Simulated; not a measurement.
# Temperature of a 10 µm hot disc on cubic BN with a conductivity that falls on heating

## What is wanted

Cubic boron nitride is a candidate heat spreader for power devices because it conducts heat very well, but its conductivity falls as it warms. A device group needs to know how hot the crystal surface gets under a small source, how much a constant conductivity misjudges this, and what power is allowed below a set temperature. A conductivity that falls fast enough also raises the question of thermal runaway.

The source is taken as an isothermal disc of radius a on a thick crystal. The rest of the surface loses no heat, and the crystal far away stays at T₀.

| quantity | symbol | value | unit | origin |
| --- | --- | --- | --- | --- |
| conductivity at 300 K | κ_0 | 808.7 | W/(m K) | computed [1] |
| conductivity at 400 K | κ_400 | 593.6 | W/(m K) | computed [1] |
| temperature of the heat sink | T_0 | 300 | K | chosen condition |
| radius of the hot disc | a | 10 | µm | chosen condition |
| dissipated power | P | 5800 | mW | chosen condition |
| highest allowed temperature | T_max | 400 | K | chosen condition |

[1] Computed: unnamed code, plane waves and PAW, LDA, three-phonon and isotope scattering, relaxation-time approximation, summed on a 29×29×29 mesh of wave vectors.

The conductivities are computed values. Starting structures of one or more of the runs came from the Materials Project.

## Model

Steady conduction obeys ∇·(κ(T)∇T) = 0. Kirchhoff's transformation defines

θ = (1/κ₀) ∫ κ dT, taken from T₀ to T.

Then κ∇T = κ₀∇θ, and θ obeys Laplace's equation exactly. A disc at uniform T also has uniform θ, so the problem is that of a charged conducting disc. That disc has capacitance 8εa, counting both faces. Heat leaves through one side only, which gives

P = 4κ₀aθ.

With constant κ, θ is the temperature rise itself. For the power law κ = κ₀(T/T₀)^(−m), the integral and its inverse are

θ = T₀[(T/T₀)^(1−m) − 1]/(1−m)

T = T₀[1 + (1−m)θ/T₀]^(1/(1−m)).

If m > 1, θ cannot exceed T₀/(m−1) however high T goes. Above the corresponding power the law has no steady state.

## Temperature of the disc

The spreading resistance at κ₀ is

R_th = 1/(4κ₀a) = 1/(4 × 808.7 × 10×10⁻⁶) = 30.91 K/W.

At 5.8 W this gives

θ = 30.91 × 5.8 = 179.3 K

and, with constant conductivity,

T_lin = 300 + 179.3 = 479.3 K.

The exponent follows from the conductivities at 300 and 400 K:

m = ln(808.7/593.6)/ln(400/300) = 1.075.

The transformed temperature then needs

(1−m)θ/T₀ = −0.075 × 179.3/300 = −0.04482

T_K = 300 × (1 − 0.04482)^(−1/0.075) = 552.9 K.

## Power limits

For a limit of 400 K,

(400/300)^(−0.075) − 1 = −0.02135

P_max = 300 × (−0.02135)/(−0.075)/30.91 = 2.76 W.

The power law diverges at

P_∞ = T₀/[(m−1)R_th] = 300/(0.075 × 30.91) = 129 W.

This second figure depends on m−1, a small difference: a change of 0.01 in m moves it by more than a tenth. It also assumes that the exponent stays above one at all temperatures. The computed conductivities above the fitted range test that assumption.

Rows withheld from the fit (computed: unnamed code, plane waves and PAW, LDA, three-phonon and isotope scattering, relaxation-time approximation, summed on a 29×29×29 mesh of wave vectors):

| T (K) | κ (W/(m K)) |
| --- | --- |
| 500 | 491.4 |
| 600 | 426.2 |
| 800 | 342.0 |

From 400 to 800 K the temperature doubles, but κ falls only by a factor of about 1.7 (593.6/342.0). The mean exponent there is below one, so the computed conductivity gives no support for runaway, and 129 W should not be used as a device limit. Thermal expansion and four-phonon scattering, both left out of the calculation, would steepen the fall and might bring the exponent back above one. Even then, a real crystal would change phase or fail at a finite temperature.

## Check against the full table

The reference uses a separate power law between each pair of neighbouring rows, starting with 300 and 400 K. The integral is accumulated until θ reaches 179.3 K, and the temperature at that point is read off.

| quantity | model | reference value | unit | model less reference |
| --- | --- | --- | --- | --- |
| temperature of the disc, constant κ | 479.3 | 546.5 (a) | K | −67.2 (−12.3 %) |
| temperature of the disc, power law | 552.9 | 546.5 (a) | K | +6.4 (+1.2 %) |

(a) Full calculation: unnamed code, plane waves and PAW, LDA, three-phonon and isotope scattering, relaxation-time approximation, summed on a 29×29×29 mesh of wave vectors, the table of κ up to 800 K integrated with power-law pieces between its rows.

Constant conductivity misses more than a quarter of the rise. The single power law is slightly too hot, and the table shows why: from 400 to 500 K κ falls only by a factor of about 1.2 (593.6/491.4), where the fitted law requires (500/400)^m, or about 1.3.

The single power law and the reference rest on the same computed κ(T) and are identical up to 400 K. Their comparison therefore tests only the extrapolation above 400 K. It tests neither the conductivity itself nor P_max.

## What the model leaves out

**Distribution of the power.** A device with uniform power density q is hotter at its centre than an isothermal disc. Summing the contributions q/(2πκ₀r) of rings of area 2πr dr gives θ = qa/κ₀ = P/(πκ₀a) at the centre. This is larger than the disc value by 4/π, or roughly a quarter, and at 5.8 W it adds about 100 K.

**The interface.** The heat flux is about 2×10¹⁰ W/m². Across a boundary with a conductance of order 10⁸ W/(m² K), a rough figure for a good solid contact, the device would sit some 200 K above the crystal. The temperatures found here are those of the crystal surface, not of the device.

The disc is large against most phonon mean free paths. For a spot of their size, conduction is partly ballistic and the rise is larger.

## Answer and limiting input

For an isothermal disc at 5.8 W, the working figure is about 550 K; a constant conductivity puts it about 70 K too low. The computed conductivities give no support for thermal runaway. Keeping the surface below 400 K requires the power to be cut to about 2.8 W, less than half.

Within this model, the absolute conductivity limits the accuracy. Since θ ∝ P/(κ₀a) and dT/dθ = κ₀/κ(T), which is a little under 2 at the disc, a 10 % error in κ₀ shifts the temperature by about 35 K. The same error shifts P_max by 10 %. An error of 0.01 in m shifts the temperature by only about 1 K.

The comparison above does not show how large the error in κ₀ is. The relaxation-time approximation counts normal processes as resistive and so understates κ, especially in a conductor as good as this one; correcting it would cool the disc. Expansion and four-phonon scattering act the other way, increasingly so as the crystal heats. The net sign is not settled here.

A better calculation would solve the phonon Boltzmann equation beyond the relaxation-time approximation and include both missing effects up to about 600 K. For a design, a measurement of κ over that range on the actual crystal is worth more, because the boron isotope mix and defects strongly affect its conductivity. The boundary conductance of the real contact should be measured as well.

Wall times in the study that this comes from, which may hold more runs than are used here (LDA, BN, cutoff 420 eV), all on 1 × NVIDIA GB200 with 18 threads of Arm Neoverse V2, shared host:

| run | atoms | k-mesh | supercell | third-order supercell | dense mesh | runs | wall time |
| --- | --- | --- | --- | --- | --- | --- | --- |
| cell relaxation | 2 | 10×10×10 | – | – | – | 1 | 2.1 s |
| cell relaxation | 2 | 12×12×12 | – | – | – | 2 | 1.7 to 2.3 s each |
| finite-displacement phonons and thermal conductivity | 2 in the unit cell | 8×8×8 | 4×4×4 | 4×4×4 | 29×29×29 | 1 | 1.7 min |
